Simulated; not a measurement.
**Sr2CoCl2O2: which magnetic order is lowest**

A self-consistent run ends on one state, which hangs on the start. Several orders of Sr2CoCl2O2 are therefore started and their energies compared.

Method: PBEsol with U = 3.5 eV on Co d; plane-wave spin-polarised DFT, collinear, default PAW files, self-consistent single point.

This is a report of a sequence of runs, with most program output left out.

In doubt: couplings from runs with rigid moments are approximate, which bears on exchange couplings and what follows from them.

### 1. The starting structure

The structure is tetragonal, space group I4/mmm (No. 139). The conventional cell has a = 4.040 Å, b = 4.040 Å, c = 15.251 Å, α = 90.00°, β = 90.00°, γ = 90.00°. Nearest to Sr lie 4 O at 2.60 Å and 5 Cl at 3.06 to 3.24 Å and 1 Sr at 3.28 Å. Nearest to Co lie 4 O at 2.02 Å and 2 Cl at 2.74 Å. Cl has 1 Co at 2.74 Å and 5 Sr at 3.06 to 3.24 Å nearest. O has 2 Co at 2.02 Å and 4 Sr at 2.60 Å nearest. Farther neighbours and most contacts between anions are not listed.

### 2. Run 1 (ferro +)

The first start has every moment pointing the same way.

input.yaml

```yaml
crystal:
  lattice:
    - [-2.0200396031, 2.0200396031, 7.625490793]
    - [2.0200396031, -2.0200396031, 7.625490793]
    - [2.0200396031, 2.0200396031, -7.625490793]
  atoms:
    - { symbol: Sr, position: [0.39250287, 0.39250287, 0.0] }
    - { symbol: Sr, position: [0.60749713, 0.60749713, 0.0] }
    - { symbol: Co, position: [0.0, 0.0, 0.0], spin: 3.0 }
    - { symbol: Cl, position: [0.82020383, 0.82020383, 0.0] }
    - { symbol: Cl, position: [0.17979617, 0.17979617, 0.0] }
    - { symbol: O, position: [0.0, 0.5, 0.5] }
    - { symbol: O, position: [0.5, 0.0, 0.5] }
magnetization:
  spin_polarized: true
kpoints:
  mp_grid: { grid: [10, 10, 10] }
hamiltonian:
  xc: pbesol
  hubbard:
    sites: [{ species: Co, l: d, u_eff: 3.5 }]
    projectors: ortho-atomic
scf:
  occupations: { method: fermi_dirac, width: 0.1 }
checkpoint:
  write: ground.run
  compress: false
  write_wavefunctions: false
  write_every: 100000
```

Command:

```console
$ dft run input.yaml --threads 4 --pin off --max-ram 8192MiB --backend cpu --events-out ev --progress --plain --runs-dir out
```

It took 99 s on 4 threads of AMD EPYC 9R14 (Zen 4), shared host; peak memory 5.8 GiB.

Site moment by atom:

```tsv
atom	site moment (μB)
Sr1	0.00
Sr2	0.00
Co3	2.46
Cl4	0.02
Cl5	0.02
O6	0.10
O7	0.10
```

The run ends ferromagnetic, with moments up to 2.46 μB.

### 3. Order 2, typed as antiferro q=(0,0,1/2) +−

Wavevectors q are in fractions of the reciprocal vectors of the first cell as typed.

Opposed moments come next; the k mesh has the same density, so that energies compare.

The shells start from the occupation matrices of the lowest run so far, in the hope that the orders share one orbital state.

This order needs a doubled cell of 14 atoms.

input.yaml

```yaml
crystal:
  lattice:
    - [-2.0200396031, 2.0200396031, 7.625490793]
    - [2.0200396031, -2.0200396031, 7.625490793]
    - [4.0400792062, 4.0400792062, -15.250981586]
  atoms:
    - { symbol: Sr, position: [0.39250287, 0.39250287, 0.0] }
    - { symbol: Sr, position: [0.39250287, 0.39250287, 0.5] }
    - { symbol: Sr, position: [0.60749713, 0.60749713, 0.0] }
    - { symbol: Sr, position: [0.60749713, 0.60749713, 0.5] }
    - { symbol: Co, position: [0.0, 0.0, 0.0], spin: 3.0 }
    - { symbol: Co, position: [0.0, 0.0, 0.5], spin: -3.0 }
    - { symbol: Cl, position: [0.82020383, 0.82020383, 0.0] }
    - { symbol: Cl, position: [0.82020383, 0.82020383, 0.5] }
    - { symbol: Cl, position: [0.17979617, 0.17979617, 0.0] }
    - { symbol: Cl, position: [0.17979617, 0.17979617, 0.5] }
    - { symbol: O, position: [0.0, 0.5, 0.25] }
    - { symbol: O, position: [0.0, 0.5, 0.75] }
    - { symbol: O, position: [0.5, 0.0, 0.25] }
    - { symbol: O, position: [0.5, 0.0, 0.75] }
magnetization:
  spin_polarized: true
kpoints:
  mp_grid: { grid: [10, 10, 5] }
hamiltonian:
  xc: pbesol
  hubbard:
    occupation_matrices:
      a2_more:
        matrix:
          - [0.984, 0.0, 0.0, 0.0, 0.0]
          - [0.0, 0.9954, 0.0, 0.0, 0.0]
          - [0.0, 0.0, 0.9954, 0.0, 0.0]
          - [0.0, 0.0, 0.0, 0.9879, 0.0]
          - [0.0, 0.0, 0.0, 0.0, 0.998]
      a2_less:
        matrix:
          - [0.0756, 0.0, 0.0, 0.0, 0.0]
          - [0.0, 0.9889, 0.0, 0.0, 0.0]
          - [0.0, 0.0, 0.9889, 0.0, 0.0]
          - [0.0, 0.0, 0.0, 0.2261, 0.0]
          - [0.0, 0.0, 0.0, 0.0, 0.1216]
    sites:
      - { site: 4, l: d, u_eff: 3.5, starting_ns: [{ spin: up, occupation_matrix: a2_more }, { spin: down, occupation_matrix: a2_less }] }
      - { site: 5, l: d, u_eff: 3.5, starting_ns: [{ spin: up, occupation_matrix: a2_less }, { spin: down, occupation_matrix: a2_more }] }
    projectors: ortho-atomic
scf:
  occupations: { method: fermi_dirac, width: 0.1 }
  lower_state_search: "off"
checkpoint:
  write: ground.run
  compress: false
  write_wavefunctions: false
  write_every: 100000
```

Run time: 34 s. Hardware: 4 threads; peak memory 2.8 GiB; 2.2 min of CPU time.

Site moment by atom:

```tsv
atom	site moment (μB)
Sr1	0.00
Sr2	0.00
Sr3	0.00
Sr4	0.00
Co5	2.41
Co6	-2.41
Cl7	0.02
Cl8	-0.02
Cl9	0.02
Cl10	-0.02
O11	0.00
O12	0.00
O13	0.00
O14	0.00
```

The run ends antiferromagnetic, with moments up to 2.41 μB, 17.6 meV an atom below the first run in free energy.

### 4. Start 3: antiferro q=(0,1/2,0) +−

A self-consistent run from these starting moments shows which magnetic state they lead to.

To compare like with like, the orbital state of the lowest run so far is carried over.

This order needs a doubled cell of 14 atoms.

This run holds the same structure in another cell (b 8.143 → 16.286 Å, c 16.286 → 8.143 Å).

input.yaml

```yaml
crystal:
  lattice:
    - [-2.0200396031, 2.0200396031, 7.625490793]
    - [4.0400792062, -4.0400792062, 15.250981586]
    - [2.0200396031, 2.0200396031, -7.625490793]
  atoms:
    - { symbol: Sr, position: [0.39250287, 0.196251435, 0.0] }
    - { symbol: Sr, position: [0.39250287, 0.696251435, 0.0] }
    - { symbol: Sr, position: [0.60749713, 0.303748565, 0.0] }
    - { symbol: Sr, position: [0.60749713, 0.803748565, 0.0] }
    - { symbol: Co, position: [0.0, 0.0, 0.0], spin: 3.0 }
    - { symbol: Co, position: [0.0, 0.5, 0.0], spin: -3.0 }
    - { symbol: Cl, position: [0.82020383, 0.410101915, 0.0] }
    - { symbol: Cl, position: [0.82020383, 0.910101915, 0.0] }
    - { symbol: Cl, position: [0.17979617, 0.089898085, 0.0] }
    - { symbol: Cl, position: [0.17979617, 0.589898085, 0.0] }
    - { symbol: O, position: [0.0, 0.25, 0.5] }
    - { symbol: O, position: [0.0, 0.75, 0.5] }
    - { symbol: O, position: [0.5, 0.0, 0.5] }
    - { symbol: O, position: [0.5, 0.5, 0.5] }
magnetization:
  spin_polarized: true
kpoints:
  mp_grid: { grid: [10, 5, 10] }
hamiltonian:
  xc: pbesol
  hubbard:
    occupation_matrices:
      a2_more:
        matrix:
          - [0.9836, 0.0, 0.0, 0.0, 0.0]
          - [0.0, 0.9952, 0.0, 0.0, 0.0]
          - [0.0, 0.0, 0.9952, 0.0, 0.0]
          - [0.0, 0.0, 0.0, 0.9851, 0.0]
          - [0.0, 0.0, 0.0, 0.0, 0.997]
      a2_less:
        matrix:
          - [0.0788, 0.0, 0.0, 0.0, 0.0]
          - [0.0, 0.9881, 0.0, 0.0, 0.0]
          - [0.0, 0.0, 0.9881, 0.0, 0.0]
          - [0.0, 0.0, 0.0, 0.2822, 0.0]
          - [0.0, 0.0, 0.0, 0.0, 0.0957]
    sites:
      - { site: 4, l: d, u_eff: 3.5, starting_ns: [{ spin: up, occupation_matrix: a2_more }, { spin: down, occupation_matrix: a2_less }] }
      - { site: 5, l: d, u_eff: 3.5, starting_ns: [{ spin: up, occupation_matrix: a2_less }, { spin: down, occupation_matrix: a2_more }] }
    projectors: ortho-atomic
scf:
  occupations: { method: fermi_dirac, width: 0.1 }
  lower_state_search: "off"
checkpoint:
  write: ground.run
  compress: false
  write_wavefunctions: false
  write_every: 100000
```

Wall time 42 s (4 threads); peak memory 3.8 GiB; 2.8 min of CPU time.

Site moment by atom:

```tsv
atom	site moment (μB)
Sr1	0.00
Sr2	0.00
Sr3	0.00
Sr4	0.00
Co5	2.44
Co6	-2.44
Cl7	-0.02
Cl8	0.02
Cl9	0.02
Cl10	-0.02
O11	0.00
O12	0.00
O13	0.09
O14	-0.09
```

The run ends antiferromagnetic, with moments up to 2.44 μB, 9.95 meV an atom below the first run in free energy.

### 5. Order 4, typed as ferro +

An open shell under U can end in several orbital states, so this order is run again from the occupation matrices of the lowest run so far.

input.yaml

```yaml
crystal:
  lattice:
    - [-2.0200396031, 2.0200396031, 7.625490793]
    - [2.0200396031, -2.0200396031, 7.625490793]
    - [2.0200396031, 2.0200396031, -7.625490793]
  atoms:
    - { symbol: Sr, position: [0.39250287, 0.39250287, 0.0] }
    - { symbol: Sr, position: [0.60749713, 0.60749713, 0.0] }
    - { symbol: Co, position: [0.0, 0.0, 0.0], spin: 3.0 }
    - { symbol: Cl, position: [0.82020383, 0.82020383, 0.0] }
    - { symbol: Cl, position: [0.17979617, 0.17979617, 0.0] }
    - { symbol: O, position: [0.0, 0.5, 0.5] }
    - { symbol: O, position: [0.5, 0.0, 0.5] }
magnetization:
  spin_polarized: true
kpoints:
  mp_grid: { grid: [10, 10, 10] }
hamiltonian:
  xc: pbesol
  hubbard:
    occupation_matrices:
      a2_more:
        matrix:
          - [0.9836, 0.0, 0.0, 0.0, 0.0]
          - [0.0, 0.9952, 0.0, 0.0, 0.0]
          - [0.0, 0.0, 0.9952, 0.0, 0.0]
          - [0.0, 0.0, 0.0, 0.9851, 0.0]
          - [0.0, 0.0, 0.0, 0.0, 0.997]
      a2_less:
        matrix:
          - [0.0788, 0.0, 0.0, 0.0, 0.0]
          - [0.0, 0.9881, 0.0, 0.0, 0.0]
          - [0.0, 0.0, 0.9881, 0.0, 0.0]
          - [0.0, 0.0, 0.0, 0.2822, 0.0]
          - [0.0, 0.0, 0.0, 0.0, 0.0957]
    sites:
      - { site: 2, l: d, u_eff: 3.5, starting_ns: [{ spin: up, occupation_matrix: a2_more }, { spin: down, occupation_matrix: a2_less }] }
    projectors: ortho-atomic
scf:
  occupations: { method: fermi_dirac, width: 0.1 }
  lower_state_search: "off"
checkpoint:
  write: ground.run
  compress: false
  write_wavefunctions: false
  write_every: 100000
```

Wall time 19 s (4 threads); peak memory 1.1 GiB; 74 s of CPU time.

The run ends ferromagnetic, with moments up to 2.46 μB.

It ends on the same state as the earlier run of this order.

### 6. The states side by side

Lowest of the starts tried; no proof of the ground state. Ranking, by row:

```tsv
typed order	final state	order kept	energy over the lowest (meV an atom)	energy (meV a magnetic atom)	largest moment (μB)	net moment (μB a cell)	atoms
antiferro q=(0,0,1/2) +-	antiferromagnetic	yes	0	0	2.406	0	14
antiferro q=(0,1/2,0) +-	antiferromagnetic	yes	7.681	53.77	2.438	0	14
ferro +	ferromagnetic	yes	17.63	123.4	2.455	2.953	7
```

### 7. Check by the couplings

Couplings from a run on the lowest state (rigid moments), the nearest shells, then any above a tenth of the largest J:

```tsv
pair	distance (Å)	mean J (meV)	range within the shell (meV)
Co–Co	4.04	-11.9	0
Co–Co	5.71	0.498	0
Co–Co	8.08	-0.0740	0
Co–Co	8.14	-0.0135	0
Co–Co	9.03	-0.105	0
Co–Co	9.95	-5.3e-4	0
```

With E = −Σ J e·e over ordered pairs, summed pair by pair out to 11.43 Å, the orders cost (meV a magnetic atom):

```tsv
typed order	self-consistent	from the couplings
antiferro q=(0,0,1/2) +-	0.0	0.0
antiferro q=(0,1/2,0) +-	53.8	52.4
ferro +	123.4	97.0
```

### 8. Outcome

| Item | Value |
| --- | --- |
| lowest state found | antiferromagnetic (typed antiferro q=(0,0,1/2) +−) |
| largest site moment in that state | 2.41 μB |
| net moment a cell in that state | 0 μB |
| next state | antiferromagnetic, 53.8 meV a magnetic atom higher |

What this shows: Of the runs that finished, the antiferromagnetic state from the start «antiferro q=(0,0,1/2) +−» lies lowest, with moments up to 2.41 μB, 54 meV a magnetic atom below the next, another antiferromagnetic state. The moments on Co change by no more than 3 % between the orders, so they keep their size. The couplings rank the orders as the self-consistent runs do; the largest miss is 26.4 meV, on an order at 123 meV.

Caveats: Only free energies at a smearing of 0.1 eV are compared; with states at the Fermi level the differences shift at zero width. Only 3 distinct end states were reached, which is no proof of the ground state: further patterns and wavevectors are not in the ranking. The cell is a computed entry of a database, at its computed volume; whether it is the phase that this substance takes at low temperature was not checked, so the results belong to this structure alone. The program's own search for lower states was off in the run that this rests on.

[Logs and program files are shortened in this print: banners, set-up blocks, solver, clock and traceback lines can be left out without a mark of their own.]

[Logs are printed without paths, hosts, clocks, repeated set-up lines and the standing remarks that a program may print on its own settings, such as how far it seeks lower states.]

[Hosts, paths, dates, database ids (printed as entryN), source tags and the programs' standing remarks are cut or masked in the printed files.]

[Where a cell is said to come from a database of computed structures, the database is the Materials Project.]
